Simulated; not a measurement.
## Predicting a coupling of Cr2O3 (Eskolaite) from a short series in U

One exchange coupling of Cr2O3 (Eskolaite) was computed for several values of U. Fit a simple law to all rows but one, and predict the row left out.

Calculated with an electronic-structure code; PBEsol with U = 3.5 eV on Cr d; plane-wave spin-polarised DFT, collinear, default PAW files, exchange couplings from one run's states.

In doubt: couplings from runs with rigid moments are approximate, which bears on exchange couplings and what follows from them; warnings of the run leave room for a lower electronic state (in some of the runs), so energies may not be the lowest and differences between runs may mislead.

### 1. The structure

It takes space group R-3c (No. 167, trigonal). Conventional cell: a = 4.957 Å, b = 4.957 Å, c = 13.592 Å, α = 90.00°, β = 90.00°, γ = 120.00°. Cr has 6 O at 1.96 to 2.01 Å nearest. Nearest to O lie 4 Cr at 1.96 to 2.01 Å. Farther neighbours and most contacts between anions are not listed.

### 2. The reference run

File input.yaml:

```yaml
crystal:
  lattice:
    - [2.4785, 1.4309626422, 4.5307666667]
    - [-2.4785, 1.4309626422, 4.5307666667]
    - [0.0, -2.8619252844, 4.5307666667]
  atoms:
    - { symbol: Cr, position: [0.34748, 0.34748, 0.34748], spin: 2.4 }
    - { symbol: Cr, position: [0.15252, 0.15252, 0.15252], spin: -2.4 }
    - { symbol: Cr, position: [0.65252, 0.65252, 0.65252], spin: -2.4 }
    - { symbol: Cr, position: [0.84748, 0.84748, 0.84748], spin: 2.4 }
    - { symbol: O, position: [0.5558, 0.9442, 0.25] }
    - { symbol: O, position: [0.25, 0.5558, 0.9442] }
    - { symbol: O, position: [0.9442, 0.25, 0.5558] }
    - { symbol: O, position: [0.4442, 0.0558, 0.75] }
    - { symbol: O, position: [0.75, 0.4442, 0.0558] }
    - { symbol: O, position: [0.0558, 0.75, 0.4442] }
magnetization:
  spin_polarized: true
kpoints:
  mp_grid: { grid: [8, 8, 8] }
  band_path:
    path:
      - [0.0, 0.0, 0.0]
      - [-0.5, -0.5, -0.5]
      - [-0.5, -0.2331667117, -0.7668332883]
      - [-0.2331667117, 0.2331667117, -0.5]
      - [0.0, 0.0, -0.5]
      - [0.0, 0.0, 0.0]
      - [0.0, 0.3665833558, -0.3665833558]
    npoints: 11
hamiltonian:
  xc: pbesol
  hubbard:
    sites: [{ species: Cr, l: d, u_eff: 3.5, starting_ns: occupation_matrices }]
    projectors: ortho-atomic
scf:
  occupations: { method: fermi_dirac, width: 0.05 }
  lower_state_search: "off"
output:
  write_bands: true
  eigenstates:
    nscf_kmesh: { grid: [8, 8, 8] }
    top_band: c92
    exchange_couplings: { magnetic: [{ species: Cr }], moments: rigid }
checkpoint:
  read: ground.run
```

Run with:

```
> dft run input.yaml --threads 8 --pin off --max-ram 15360MiB --backend cpu --events-out ev --progress --plain --runs-dir out
```

Numbers of over 12 decimals in the logs are rounded to 6 here.

The log of the run:

```text
[...]
k-point 1 ↑: bands = [... 42 lower, 10.3794, 10.8633, 10.9468, 11.0297, 14.1887, 14.2537, 15.3895, 15.4226, ... 11 higher]
  k-point 2 ↑: bands = [... 42 lower, 10.3465, 10.7616, 10.9865, 11.1320, 14.2264, 14.4188, 15.2810, 15.3112, ... 11 higher]
  k-point 64 ↓: bands = [... 42 lower, 10.6437, 10.6437, 10.6437, 10.6437, 14.5973, 14.5973, 14.5973, 14.5973, ... 11 higher]
Occupation matrices written to <dir>
[key lines of the parts left out:]
SCF converged after 12 iterations
Magnetization: 0.0000 μB (46.0000 up, 46.0000 down)
Free energy (F): -16758.104302 eV
Fermi energy:    12.622320 eV
```

It took 95 s on 8 threads of Arm Neoverse V1, shared host; peak memory 1.9 GiB; 12 min of CPU time.

The state is antiferromagnetic, the couplings are taken by the formula for rigid moments, and E = −Σ J_ij e_i·e_j over ordered pairs of unit vectors. The series follows the Cr–Cr pairs at 2.65 Å that are the strongest in this run. The other runs read the same saved state with another U_eff and converge it again.

### 3. The series

| U (eV) | J (meV) | mean-field temperature (K) | largest moment (μB) | cheapest rotation on the mesh | gap |
| --- | --- | --- | --- | --- | --- |
| 1.75 | -9.754 | 347 | 2.34 | not negative | open |
| 2.62 | -7.735 | 290 | 2.37 | not negative | open |
| 3.5 | -6.069 | 243 | 2.40 | not negative | open |
| 4.38 | ? | ? | ? | ? | ? |
| 5.25 | -3.632 | 175 | 2.45 | negative | open |

The cheapest rotation is the lowest energy of a small turn of the moments; a negative one marks a state that is not the lowest by its couplings. Wanted: J at U = 4.38 eV.

### 4. The fit

As a first guess: antiferromagnetic exchange by virtual hops, direct or through an anion, goes as t²/(U + Δ) in its simplest form, with a hopping t and an offset Δ that U does not change. Then 1/|J| is a straight line in U: 1/|J| = a + b U.

| x = U | y = 1/\|J\| | x − x̄ | y − ȳ | fit |
| --- | --- | --- | --- | --- |
| 1.75 | 0.1025 | -1.53 | -0.0655 | 0.09121 |
| 2.62 | 0.1293 | -0.660 | -0.0387 | 0.1349 |
| 3.5 | 0.1648 | 0.220 | -0.00320 | 0.1790 |
| 5.25 | 0.2753 | 1.97 | 0.107 | 0.2668 |

With x̄ = 3.280 and ȳ = 0.1680, least squares gives b = Σ(x − x̄)(y − ȳ)/Σ(x − x̄)² = 0.05018 and a = ȳ − b x̄ = 0.003402. At x = 4.38 the line gives y = 0.2232, so J = -4.48 meV.

### 5. Outcome

```yaml
j_predicted_by_the_fit: -4.48 meV
j_of_the_withheld_run: -4.72 meV
mean_field_temperature_of_the_withheld_run: 205 K
largest_moment_of_the_withheld_run: 2.43 μB
its_cheapest_rotation_and_gap: not negative, open
```

In words: The fit predicts -4.48 meV, and the withheld run gave -4.72 meV: a miss of 5.0 %. The line holds the rows used within 13 % of J, so the simple law is only rough over this range. No offset Δ is read from this fit. A straight line in J itself holds these rows as well or better (within 7 %), so the series does not single out the hopping form. In 1 of the 5 runs the program gave no Tyablikov temperature (state not lowest). Where the cheapest rotation is negative the state is not the lowest by its own couplings, or nearly so, and the mean-field temperature can be that of another order; the fit is made on J alone. At constrained moments the reference run gives -5.83 meV for these pairs.

**Limits.** Couplings at rigid moments can miss size and sign. Temperatures are mean-field values for classical spins, which lie above the model's own transition. Against total energies, these couplings put the other orders at 31 meV («antiferro ++−−», self-consistent 34), 32 meV («ferri +++−», self-consistent 34), 30 meV («ferro ++++», self-consistent 35) and 65 meV («antiferro +−+−», self-consistent 72) a magnetic atom above «antiferro +−−+» (free energies at a smearing of 0.05 eV; pairs out to 7.9 Å, the last 1 Å of which moves the sums by up to 0.031 meV; q in fractions of the reciprocal vectors of the smallest cell). The cell is a database entry; whether it is the phase that this substance takes at low temperature was not checked, so the results belong to this structure alone. The program's own search for lower states was off in the run that this rests on.

[Logs and program files are shortened in this print: banners, set-up blocks, solver, clock and traceback lines can be left out without a mark of their own.]

[Logs are printed without paths, hosts, clocks, repeated set-up lines and the standing remarks that a program may print on its own settings, such as how far it seeks lower states.]

[Hosts, paths, dates, database ids (printed as entryN), source tags and the programs' standing remarks are cut or masked in the printed files.]

[Where a cell is said to come from a database of computed structures, the database is the Materials Project.]
